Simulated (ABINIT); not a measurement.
# SnS (Pnma): a self-consistent loop beyond G0W0, cycle by cycle, part 2 of 2

Aim: iterate the self-energy on SnS (Pnma) and follow the gap from cycle to cycle.

ABINIT 10.8.3; PBE and many-body steps on it, plane waves. Known limits of the many-body steps: not at the basis limit; no spin-orbit coupling; coarse k mesh.

So far. Step 3 (Screening, 1×4×4 mesh, 160 bands, screening to 89.8 eV): Local fields lower ε∞ by 12 %. On a Γ-centred mesh this coarse the value itself is usually too large, while a short band sum pulls it down. Step 4 (G0W0): The gap on the mesh goes from 1.03 eV to 1.30 eV, a correction of +0.27 eV.

## Step 5: evGW0, cycle 1

This step: evGW0 on PBE, plane waves, norm-conserving pseudopotentials.

run.abi

```
acell 3*1.0 Angstrom
rprim 
  11.200000000000 0.000000000000 0.000000000000
  0.000000000000 3.987000000000 0.000000000000
  0.000000000000 0.000000000000 4.334000000000
ntypat 2
znucl 50 16
natom 8
typat 1 1 1 1 2 2 2 2
xred 
  0.119400000000 0.250000000000 0.119800000000
  0.380600000000 0.750000000000 0.619800000000
  0.619400000000 0.250000000000 0.380200000000
  0.880600000000 0.750000000000 0.880200000000
  0.850800000000 0.250000000000 0.479300000000
  0.649200000000 0.750000000000 0.979300000000
  0.350800000000 0.250000000000 0.020700000000
  0.149200000000 0.750000000000 0.520700000000
pp_dirpath "pseudos"
pseudos "Sn.upf, S.upf"
ecut 38
ngkpt 1 4 4
nshiftk 1
shiftk 0 0 0
kptopt 1
chksymbreak 0
istwfk *1
occopt 1
irdwfk 1
optdriver 4
nband 160
gwcalctyp 10
ecutsigx 38
symsigma 1
nkptgw 9
kptgw 
  0.0000000000 0.0000000000 0.0000000000
  0.0000000000 0.2500000000 0.0000000000
  0.0000000000 0.5000000000 0.0000000000
  0.0000000000 0.0000000000 0.2500000000
  0.0000000000 0.2500000000 0.2500000000
  0.0000000000 0.5000000000 0.2500000000
  0.0000000000 0.0000000000 0.5000000000
  0.0000000000 0.2500000000 0.5000000000
  0.0000000000 0.5000000000 0.5000000000
bdgw 
  41 64
  41 64
  41 64
  41 64
  41 64
  41 64
  41 64
  41 64
  41 64
ecuteps 3.3
irdscr 1
ppmodel 1
indata_prefix "in"
outdata_prefix "out"
tmpdata_prefix "tmp"
```

On the command line:

```console
$ OMP_NUM_THREADS=1 mpirun -n 8 abinit run.abi > log
```

Numbers of over 12 decimals in the logs are rounded to 6 here.

Log:

```text
.Version 10.8.3 of ABINIT. v10.8.2 released Aug 2026.

 Symmetries : space group Pn m a (# 62); Bravais oP (primitive ortho.)
[... echo of the input left out ...]
== DATASET  1 ==================================================================
-   mpi_nproc: 8, omp_nthreads: 1 (-1 if OMP is not activated)

--- !DatasetInfo
iteration_state: {dtset: 1, }
dimensions: {natom: 8, nkpt: 9, mband: 160, nsppol: 1, nspinor: 1, nspden: 1, mpw: 14643, }
cutoff_energies: {ecut:  38.0, pawecutdg:  -1.0, }
electrons: {nelect:   1.12000000E+02, charge:   0.00000000E+00, occopt:   1.00000000E+00, tsmear:   1.00000000E-02, }

 SIGMA: Calculation of the GW corrections

 Based on a program developped by R.W. Godby, V. Olevano, G. Onida, and L. Reining.
 Incorporated in ABINIT by V. Olevano, G.-M. Rignanese, and M. Torrent.
.Using double precision arithmetic ; gwpc =  8

[... cell and pseudopotentials left out ...]
--------------------------------------------------------------------------------

 ==== K-mesh for the wavefunctions ====
 Number of points in the irreducible wedge :     9
[... list of points left out ...]
 Together with  8 symmetry operations and time-reversal symmetry
 yields    16 points in the full Brillouin Zone.

 ==== Q-mesh for screening function ====
 Number of points in the irreducible wedge :     9
[... list of points left out ...]
 Together with  8 symmetry operations and time-reversal symmetry
 yields    16 points in the full Brillouin Zone.

 vcoul_init : cutoff-mode = AUXILIARY_FUNCTION
 q-points for optical limit:   1
     1)      0.000010    0.000020    0.000030
 setmesh: FFT mesh size selected  =   128x   50x   54
          total number of points  =       345600

 Number of electrons calculated from density =  112.0000; Expected =  112.0000
[...]
spin       : 1
KS_gap     :    2.570
QP_gap     :    3.096
Delta_QP_KS:    0.527
data: !SigmaeeData |
     Band     E_DFT   <VxcDFT>   E(N-1)  <Hhartree>   SigX  SigC[E(N-1)]    Z     dSigC/dE  Sig[E(N)]  DeltaE  E(N)_pert E(N)_diago
[...]
--- !SelfEnergy_ee
iteration_state: {dtset: 1, }
kpoint     : [   0.000,    0.500,    0.500, ]
spin       : 1
KS_gap     :    4.271
QP_gap     :    4.970
Delta_QP_KS:    0.698
data: !SigmaeeData |
     Band     E_DFT   <VxcDFT>   E(N-1)  <Hhartree>   SigX  SigC[E(N-1)]    Z     dSigC/dE  Sig[E(N)]  DeltaE  E(N)_pert E(N)_diago
[...]
63    11.192   -11.318    11.192    22.509    -6.609    -3.873     0.786    -0.272   -10.661     0.657    11.848    12.027
       64    11.192   -11.318    11.192    22.509    -6.609    -3.873     0.786    -0.272   -10.661     0.657    11.848    12.027

 New Fermi energy :        2.735032E-01 Ha ,    7.442400E+00 eV

 === QP Band Gaps ===
  >>>> For spin  1
   Minimum direct gap =   1.7134 [eV], located at k-point      :   0.0000  0.2500  0.0000
   Fundamental gap    =   1.3591 [eV], Top of valence bands at :   0.0000  0.0000  0.5000
                                       Bottom of conduction at :   0.0000  0.0000  0.0000

 writing QP data on file : out_QPS

 Convergence of QP corrections
 >>>>> For spin  1 <<<<<
.  kptgw no:  1; Maximum DeltaE = (   0.000   0.000) for band index: 24
.  kptgw no:  2; Maximum DeltaE = (  -0.176   0.002) for band index: 22
.  kptgw no:  3; Maximum DeltaE = (  -0.152  -0.000) for band index: 23
[...]
.  kptgw no:  8; Maximum DeltaE = (  -0.249   0.003) for band index: 21
.  kptgw no:  9; Maximum DeltaE = (  -0.191   0.002) for band index: 24

== END DATASET(S) ==============================================================
================================================================================

 -outvars: echo values of variables after computation  --------
           etotal      0.0000000000E+00
            nband         160
             nkpt           9
          spgroup          62
 [... the other variables as echoed above ...]

 Calculation completed.
```

Run time: 11 min. Hardware: 8 MPI ranks of Intel Xeon Platinum 8375C at 2.90GHz (Ice Lake), shared host; peak memory 14 GiB; 89 min of CPU time.

This step gave:

```
quasiparticle gap on the mesh                         : 1.359 eV
gap of the density functional on the mesh             : 1.028 eV
k of the valence top                                  : 0, 0, 0.5
k of the conduction bottom                            : 0, 0, 0
Z at the valence top                                  : 0.787
Z at the conduction bottom                            : 0.799
least direct quasiparticle gap on the computed points : 1.714 eV
```

Against G0W0 in ABINIT (1×4×4 mesh, 160 bands, screening to 89.8 eV, Godby-Needs plasmon pole), the gap moves by +0.062 eV. This first cycle still uses the starting levels; it takes the full correction, at all points of the mesh, and its linearised value is 1.297 eV.

## Step 6: evGW0, cycle 2

The corrected levels of the last cycle go back in.

Edit run.abi of step 5 so:

```diff
@@ -58,2 +58,3 @@
 ppmodel 1
+irdqps 1
 indata_prefix "in"
```

Log:

```text
.Version 10.8.3 of ABINIT. v10.8.2 released Aug 2026.

 Symmetries : space group Pn m a (# 62); Bravais oP (primitive ortho.)
[... echo of the input left out ...]
== DATASET  1 ==================================================================
-   mpi_nproc: 8, omp_nthreads: 1 (-1 if OMP is not activated)

--- !DatasetInfo
iteration_state: {dtset: 1, }
dimensions: {natom: 8, nkpt: 9, mband: 160, nsppol: 1, nspinor: 1, nspden: 1, mpw: 14643, }
cutoff_energies: {ecut:  38.0, pawecutdg:  -1.0, }
[...]
.  kptgw no:  3; Maximum DeltaE = (   0.011   0.005) for band index: 19
[...]
.  kptgw no:  8; Maximum DeltaE = (   0.059  -0.000) for band index: 21
.  kptgw no:  9; Maximum DeltaE = (   0.042   0.001) for band index: 23

== END DATASET(S) ==============================================================
================================================================================

 -outvars: echo values of variables after computation  --------
           etotal      0.0000000000E+00
            nband         160
             nkpt           9
          spgroup          62
 [... the other variables as echoed above ...]

 Calculation completed.
```

Elapsed: 12 min, on 8 MPI ranks; peak memory 14 GiB; 1.6 h of CPU time.

Numbers from this step:

| Quantity | Value |
| --- | --- |
| quasiparticle gap on the mesh | 1.33 eV |
| gap of the density functional on the mesh | 1.028 eV |
| k of the valence top | 0, 0, 0.5 |
| k of the conduction bottom | 0, 0, 0 |
| least direct quasiparticle gap on the computed points | 1.691 eV |

Against the cycle before, the gap moves by −0.029 eV.

## Step 7: Side by side

Times are wall times on 8 MPI ranks of Intel Xeon Platinum 8375C at 2.90GHz (Ice Lake), shared host, good to a factor of about two. A run's time includes the screening step that it read.

```
           run   mesh  bands  screening cutoff (eV)  DFT gap (eV)  gap on the mesh (eV)  direct (eV)  ε∞ used     time
          G0W0  1×4×4    160                   89.8         1.028                 1.297        1.658    13.13  9.6 min
evGW0, cycle 1  1×4×4    160                   89.8         1.028                 1.359        1.714    13.13   20 min
evGW0, cycle 2  1×4×4    160                   89.8         1.028                 1.330        1.691    13.13   21 min
```

## Step 8: Summary of results

```
G0W0           : 1.297 eV
evGW0, cycle 1 : 1.359 eV
evGW0, cycle 2 : 1.330 eV
known limits   : not at the basis limit; no spin-orbit coupling; coarse k mesh
```

Only the bands that the input lists are updated; the others, empty or deep, keep the functional's energies or take a rigid shift. evGW0 ends at 1.33 eV, +0.03 eV from G0W0, after 2 cycles that took 23 min beside the first screening; the last moved the gap by 0.029 eV, so the loop had not settled. The first cycle of evGW0 takes the full correction, without the factor Z, so it overshoots the one-shot value. Against experiment, by evGW0, cycle 2: the direct gap of 1.69 eV lies +0.30 eV from the measured 1.39 eV (direct, 27 K, 2020); the direct gap of 1.69 eV lies +0.41 eV from the measured 1.28 eV (direct, 300 K, 2018); the gap of 1.33 eV lies +0.28 eV from the measured 1.05 eV (indirect, 2018); the gap of 1.33 eV lies +0.26 eV from the measured 1.07 eV (kind not stated, quoted 2023); the gap of 1.33 eV lies +0.24 eV from the measured 1.09 eV (indirect, 300 K, 2024). An exciton line or allowed optical edge lies below the quasiparticle gap by the binding energy; a forbidden edge can push the onset above it. These are gaps on the mesh, at modest bands and cutoff. The calculation has static nuclei and no excitons; a measured gap holds zero-point and thermal motion, which mostly lowers it. Bands and cutoff are finite, so the gap is not at the basis limit. The miss can reach some tenths of an eV and take either sign; the mesh is an error of its own. A denser mesh or path gives a starting gap of 0.84 eV: the GW mesh misses a band edge, so its gaps are not the fundamental one. The 1×4×4 mesh is coarse for this cell, which bears on the long-range parts of exchange and screening. The many-body steps are scalar-relativistic: spin-orbit coupling is not in them.

[Paths, hosts, dates, memory and timing lines, banners, echoed tables and standing remarks are left out of the program output.]

[Logs are printed without paths, hosts, clocks, repeated set-up lines and the standing remarks that a program may print on its own settings, such as how far it seeks lower states.]

[Runs of the session that timed out or met a known fault of the program may be left out.]

[Hosts, paths, dates, database ids (printed as entryN), source tags and the programs' standing remarks are cut or masked in the printed files.]

[G0W0 gaps are taken among the corrected bands and points alone; a level outside them can change the order at an edge.]

[Where the unnamed code stands beside ABINIT at settings called matched, ABINIT's density can come from a denser mesh and the files from another edition; pairs whose starting gaps differed by over 0.03 eV were left out, so agreement reads better than it is.]
